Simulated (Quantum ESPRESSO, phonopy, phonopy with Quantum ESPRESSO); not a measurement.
# LiF (Fm-3m): phonons against volume, part 9 of 9

Aim: how the vibrations of LiF shift with volume, and the expansion that follows.

Experimental results on record:
- volume expansion coefficient 99.6 1e-6/K and heat capacity C_P per formula unit 42 J/mol/K near room temperature (given in “High-Throughput Prediction of Finite-Temperature Properties using the Quasi-Harmonic Approximation”, 2016, arXiv:1603.06924)
- volume expansion coefficient 106.5 1e-6/K near room temperature (given in “Descriptors for thermal expansion in solids”, 2017, arXiv:1701.03966)

Quantum ESPRESSO 7.5; DFT PBE+D3(BJ), scalar-relativistic, plane waves, GBRV ultrasoft pseudopotentials.

So far. Step 30 (Ground state at this cell, V/V0 1.05): The run ends at a pressure of -3.30 GPa. Step 32 (Zone-centre response): The Born charges sum to zero within 0.0034 e; the rest is removed before use. Acoustic frequencies in this log differ from zero by the error of the sum rule, which ph.x does not impose.

### Step 34. Phonons, V/V0 1.05 (continued)

Phonopy, LO-TO term from ph.x's tensors. Phonon branches along the path, in cm⁻¹:

```
    point  branch 1  branch 2  branch 3  branch 4  branch 5  branch 6
        Γ         0         0         0       271       271       621
  halfway       171       171       240       297       297       546
        X       246       246       298       298       329       434
  halfway       243       264       297       325       326       427
        U       232       291       296       314       393       405
jump to K       232       291       296       314       393       405
  halfway       147       199       252       266       316       573
        Γ         0         0         0       271       271       621
  halfway       130       130       249       268       268       606
        L       197       197       269       269       375       580
  halfway       217       256       285       310       363       502
        W       257       300       300       347       376       376
  halfway       252       268       322       322       323       419
        X       246       246       298       298       329       434
```

The phonon branches as a text plot (rows in cm⁻¹):

```
    608 |****                    **************
    582 |    *                  *              *****
    556 |     **                                    *
    530 |                     **                     *
    504 |       **          **                        *
    478 |         *                                    *
    453 |          **      *
    427 |            ****                               *    ****
    401 |                **                              * **
    375 |                * *                    ************
    349 |               *   **                 *          ***
    323 |          **************                     ****  *****
    297 |    ***************  ** **          **      ********  **
    272 |****   **     **  ***  *  ******************* *     **
    246 |     **   *******    *****         *        ** *********
    220 |         *       **     **                 ****
    194 |    *  **          **  *          *    *****
    168 |     **              **             ***
    142 |  ***                  *****    ** *
    116 |                        **
     91 |  **                      ***     *
     65 | *                        **   ***
     39 | *                          *  *
     13 |*                            **
         Γ           X  U|K            Γ         L        W     X
```

No mode is imaginary beyond numerical noise along the path. The highest zone-centre mode (no LO–TO term) moved by -13.2 % for a volume change of +5.0 %.

The time given is that of the 2 pw.x runs on displaced cells behind this step, not all of which are shown.

### Step 35. Mode Grüneisen parameters

This step: DFT PBE+D3(BJ), scalar-relativistic, plane waves, GBRV ultrasoft pseudopotentials (phonopy 4.10.0).

Numbers from this step:

- share of modes with a negative Grüneisen parameter: 0

Mean Grüneisen, by row:

```
T (K)  heat-capacity-weighted mean  root mean square
   50                        1.535             1.662
  100                        1.639             1.739
  200                        1.647             1.745
  300                         1.63              1.73
  500                        1.614             1.716
  800                        1.607              1.71
```

The mean mode Grueneisen parameter by wavenumber:

```
wavenumber (cm⁻¹)  mean mode Grueneisen parameter
               11                               -
               32                            1.32
               54                            1.49
               76                            1.65
               97                            1.63
              119                            1.38
              140                            1.51
              162                            1.59
              184                             1.5
              205                            1.52
              227                            1.52
              248                            1.26
              270                            1.27
              291                            1.88
              313                            2.07
              334                             2.1
              356                             1.9
              378                            1.35
              399                            1.42
              421                            1.27
              442                            1.06
              464                            1.05
              486                            1.01
              507                           0.947
              529                           0.932
              550                           0.907
              572                           0.881
              594                           0.871
              615                           0.865
              637                           0.872
```

Volume series, by row:

```csv
V/V0,V (Å³/atom),pressure (GPa),E - E0 (meV/atom),gap (eV),zero-point energy (meV/atom),lowest on the path (cm⁻¹),highest at Gamma without the LO-TO term (cm⁻¹)
0.97,7.749,2.423,1.787,9.55,64.7,0,337.9
0.985,7.869,1.162,0.441,9.406,63.22,0,324.9
1,7.989,-0.004,0,9.267,61.77,0,312.1
1.015,8.108,-1.084,0.419,9.133,60.36,0,299.5
1.03,8.228,-2.082,1.595,9.003,58.98,0,287.1
1.05,8.388,-3.299,4.274,8.836,57.17,0,270.8
```

Table of optical frequency at Gamma without the LO-TO term, mode 4 by V/V0:

| V/V0 | optical frequency at Gamma without the LO-TO term, mode 4 (cm⁻¹) |
| --- | --- |
| 0.9700 | 338 |
| 0.9850 | 325 |
| 1.0000 | 312 |
| 1.0150 | 299 |
| 1.0300 | 287 |
| 1.0500 | 271 |

Grüneisen at points, by row:

| point | branch | frequency (cm⁻¹) | mode Grüneisen parameter |
| --- | --- | --- | --- |
| Γ | 4 | 312.1 | 2.71 |
| Γ | 6 | 647.6 | 0.88 |
| X | 1 | 254.8 | 0.56 |
| X | 3 | 339.7 | 2.57 |
| X | 5 | 368.3 | 2.04 |
| X | 6 | 449.9 | 0.85 |
| U | 1 | 248 | 1.15 |
| U | 2 | 317.8 | 1.31 |
| U | 3 | 326.6 | 2.35 |
| U | 4 | 347.4 | 1.7 |
| U | 5 | 419.8 | 1.41 |
| U | 6 | 425 | 1.17 |
| K | 1 | 248 | 1.15 |
| K | 2 | 317.8 | 1.31 |
| K | 3 | 326.6 | 2.35 |
| K | 4 | 347.4 | 1.7 |
| K | 5 | 419.8 | 1.41 |
| K | 6 | 425 | 1.17 |
| L | 1 | 218.3 | 2.03 |
| L | 3 | 300.9 | 2.19 |
| L | 5 | 395.4 | 1.11 |
| L | 6 | 604.5 | 0.86 |
| W | 1 | 277.1 | 1.55 |
| W | 2 | 327.9 | 1.41 |
| W | 4 | 375.1 | 1.57 |
| W | 5 | 400 | 1.5 |

### Step 36. Free-energy fit

### Step 37. Cost and result by level

### Step 38. Results

```
mean mode Grüneisen parameter at 300 K : 1.63
```

The table stops at 250 K because beyond it the fitted volume comes within 1 % of the largest computed cell, where the fit loses its support. The heat-capacity-weighted Grüneisen parameter goes from 1.53 at 50 K to 1.61 at 800 K. Weighting γ by the density of states and each mode's heat capacity at 300 K, modes below 220 cm⁻¹ give about 14 % of the sum of γC that drives the expansion, those up to 440 cm⁻¹ 79 % and the rest 7 %. Among the labelled points γ is largest for branch 4 at Γ (312 cm⁻¹, 2.7) and smallest for branch 1 at X (255 cm⁻¹, 0.56).

Measured cost of this study's runs, whether or not they are used above (PBE+D3(BJ), LiF, 2 atoms, k-mesh 12×12×12, cutoff 45 Ry), on shared hosts:

| program | run | hardware | runs | wall time |
| --- | --- | --- | --- | --- |
| Quantum ESPRESSO's pw.x | SCF | 4 MPI ranks of Arm Neoverse V2 | 6 | 2 to 2.4 s each |
| Quantum ESPRESSO's d3hess.x | Hessian of the dispersion term | 1 thread of Arm Neoverse V2 | 6 | 1.9 to 2 s each |

Each time is that of one step. Some steps read the files of earlier runs, which need not all be listed here.

[Logs are printed without paths, hosts, clocks, repeated set-up lines and the standing remarks that a program may print on its own settings, such as how far it seeks lower states.]

[Hosts, paths, dates, database ids (printed as entryN), source tags and the programs' standing remarks are cut or masked in the printed files.]

[A step with changed settings may run another functional than the one named; its input shows which.]

[Pressures of single members of a volume series are the stress at the run's cutoff; with an incomplete basis they can lie off −dE/dV of the same runs, and they are not shown converged.]
